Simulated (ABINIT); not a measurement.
# NaHO (R3m): G0W0 in ABINIT against the bands in the self-energy

How does the gap of NaHO (R3m) converge in the bands in the self-energy?

Main program and level: ABINIT 10.8.3; LDA and many-body steps on it, plane waves.

Report form: the programs' logs are mostly left out.

## (1) The structure

It takes space group R3m (No. 160, trigonal). Conventional cell: a = 3.811 Å, b = 3.811 Å, c = 7.622 Å, α = 90.00°, β = 90.00°, γ = 120.00°. Na has 3 H at 2.26 Å and 6 O at 2.44 to 2.65 Å nearest. H has 1 O at 0.97 Å and 3 Na at 2.26 Å nearest. O has 1 H at 0.97 Å and 6 Na at 2.44 to 2.65 Å nearest. Farther neighbours and most contacts between anions are not listed.

The cell and positions are those that the Materials Project relaxed with its own functionals (PBE, PBE+U or r2SCAN), kept fixed.

## (2) Screening, 4×4×4 mesh, 59 bands, screening to 176.9 eV

This step: ABINIT 10.8.3; RPA screening on LDA, plane waves, norm-conserving pseudopotentials.

The RPA dielectric matrix is built and inverted for each q.

Input file run.abi:

```
acell 3*1.0 Angstrom
rprim 
  1.905653384186 1.100229494321 2.540512334809
  -1.905653384186 1.100229494321 2.540512334809
  -0.000000000000 -2.200458988704 2.540512334782
ntypat 3
znucl 11 1 8
natom 3
typat 1 2 3
xred 
  0.014030000000 0.014030000000 0.014030000000
  0.613306000000 0.613306000000 0.613306000000
  0.485869000000 0.485869000000 0.485869000000
pp_dirpath "pseudos"
pseudos "Na.upf, H.upf, O.upf"
ecut 38
ngkpt 4 4 4
nshiftk 1
shiftk 0 0 0
kptopt 1
chksymbreak 0
istwfk *1
occopt 1
irdwfk 1
optdriver 3
nband 59
ecuteps 6.5
inclvkb 2
awtr 1
symchi 1
indata_prefix "in"
outdata_prefix "out"
tmpdata_prefix "tmp"
```

Started as:

```sh
OMP_NUM_THREADS=1 mpirun -n 4 abinit run.abi > log
```

Run time: 38 s. Hardware: 4 MPI ranks of Arm Neoverse N1, shared host; peak memory 0.58 GiB; 2.5 min of CPU time.

Numbers from this step:

```
ε∞ with local fields, on this mesh, along the program's q direction : 2.357
the same without local fields                                       : 2.591
plasma frequency                                                    : 26.27 eV
plane waves in the screening matrix                                 : 161
```

Local fields lower ε∞ by 9 %. On a Γ-centred mesh this coarse the value itself is usually too large, while a short band sum pulls it down.

## (3) 16 bands

This step: G0W0 on LDA, plane waves, norm-conserving pseudopotentials.

run.abi: that of step 2 with these lines changed.

```diff
@@ -24,8 +24,15 @@
 irdwfk 1
-optdriver 3
-nband 59
+optdriver 4
+nband 16
+gwcalctyp 0
+ecutsigx 38
+symsigma 1
+nkptgw 1
+kptgw 
+  0.0000000000 0.0000000000 0.0000000000
+bdgw 
+  7 11
 ecuteps 6.5
-inclvkb 2
-awtr 1
-symchi 1
+irdscr 1
+ppmodel 1
 indata_prefix "in"
```

The job ended after 4 s (4 MPI ranks; peak memory 0.48 GiB; 16 s of CPU time).

This step gave:

- G0W0 gap on the points computed: 5.729 eV
- starting gap on the mesh: 3.075 eV
- k of the valence top: 0, 0, 0
- k of the conduction bottom: 0, 0, 0
- Z at the valence top: 0.792
- Z at the conduction bottom: 0.868
- least direct G0W0 gap on the computed points: 5.729 eV

## (4) 21 bands

The self-energy is evaluated for the states that the input lists, and the levels follow from it, in one-shot runs by the linearised quasiparticle equation.

run.abi: that of step 3 with these lines changed.

```diff
@@ -25,3 +25,3 @@
 optdriver 4
-nband 16
+nband 21
 gwcalctyp 0
```

Elapsed: 4.3 s, on 4 MPI ranks; peak memory 0.48 GiB; 17 s of CPU time.

Numbers from this step:

* G0W0 gap on the points computed: 5.780 eV
* starting gap on the mesh: 3.075 eV
* k of the valence top: 0, 0, 0
* k of the conduction bottom: 0, 0, 0
* Z at the valence top: 0.79
* Z at the conduction bottom: 0.866
* least direct G0W0 gap on the computed points: 5.780 eV

The gap on the mesh goes from 3.07 eV to 5.78 eV, a correction of +2.71 eV.

## (5) 38 bands

run.abi: that of step 4 with these lines changed.

```diff
@@ -25,3 +25,3 @@
 optdriver 4
-nband 21
+nband 38
 gwcalctyp 0
```

The job ended after 4.8 s (4 MPI ranks; peak memory 0.49 GiB; 19 s of CPU time).

Numbers from this step:

```
G0W0 gap on the points computed              : 5.937 eV
starting gap on the mesh                     : 3.075 eV
k of the valence top                         : 0, 0, 0
k of the conduction bottom                   : 0, 0, 0
least direct G0W0 gap on the computed points : 5.937 eV
```

Against the run before, the gap moves by +0.157 eV.

## (6) 59 bands

run.abi: that of step 5 with these lines changed.

```diff
@@ -25,3 +25,3 @@
 optdriver 4
-nband 38
+nband 59
 gwcalctyp 0
```

Run time: 5.5 s. Hardware: 4 MPI ranks; peak memory 0.5 GiB; 22 s of CPU time.

Numbers from this step:

```yaml
g0w0_gap_on_the_points_computed: 6.035 eV
starting_gap_on_the_mesh: 3.075 eV
k_of_the_valence_top: 0, 0, 0
k_of_the_conduction_bottom: 0, 0, 0
least_direct_g0w0_gap_on_the_computed_points: 6.035 eV
```

Against the run before, the gap moves by +0.098 eV.

## (7) Side by side

Times are wall times on 4 MPI ranks of Arm Neoverse N1, shared host, good to a factor of about two. A run's time includes the screening step that it read.

| run | mesh | bands | screening cutoff (eV) | DFT gap (eV) | gap on the mesh (eV) | direct (eV) | ε∞ used | time |
| --- | --- | --- | --- | --- | --- | --- | --- | --- |
| 16 bands | 4×4×4 | 16 | 176.9 | 3.075 | 5.729 | 5.729 | 2.36 | 42 s |
| 21 bands | 4×4×4 | 21 | 176.9 | 3.075 | 5.780 | 5.780 | 2.36 | 42 s |
| 38 bands | 4×4×4 | 38 | 176.9 | 3.075 | 5.937 | 5.937 | 2.36 | 43 s |
| 59 bands | 4×4×4 | 59 | 176.9 | 3.075 | 6.035 | 6.035 | 2.36 | 44 s |

## (8) Outcome

| Property | Result |
| --- | --- |
| 16 bands | 5.729 eV |
| 21 bands | 5.780 eV |
| 38 bands | 5.937 eV |
| 59 bands | 6.035 eV |
| known limits | not at the basis limit; coarse k mesh |

In words: The setting moved: bands in the self-energy. From 16 bands to 59 bands the gap moves by +0.31 eV. The last step still moves it by +0.098 eV. Bands and screening cutoff are coupled, so a series along one setting does not show full convergence. Bands and cutoff are finite, so the gap is not at the basis limit. The miss can reach some tenths of an eV and take either sign; the mesh is an error of its own. In the G0W0 runs levels were corrected at 1 k point alone, so a gap called «on the mesh» is the least over those, and an edge elsewhere would be missed. The 4×4×4 mesh is coarse for this cell, which bears on the long-range parts of exchange and screening.

[Paths, hosts, dates, memory and timing lines, banners, echoed tables and standing remarks are left out of the program output.]

[Logs are printed without paths, hosts, clocks, repeated set-up lines and the standing remarks that a program may print on its own settings, such as how far it seeks lower states.]

[Runs of the session that timed out or met a known fault of the program may be left out.]

[Hosts, paths, dates, database ids (printed as entryN), source tags and the programs' standing remarks are cut or masked in the printed files.]

[G0W0 gaps are taken among the corrected bands and points alone; a level outside them can change the order at an edge.]

[Where the unnamed code stands beside ABINIT at settings called matched, ABINIT's density can come from a denser mesh and the files from another edition; pairs whose starting gaps differed by over 0.03 eV were left out, so agreement reads better than it is.]
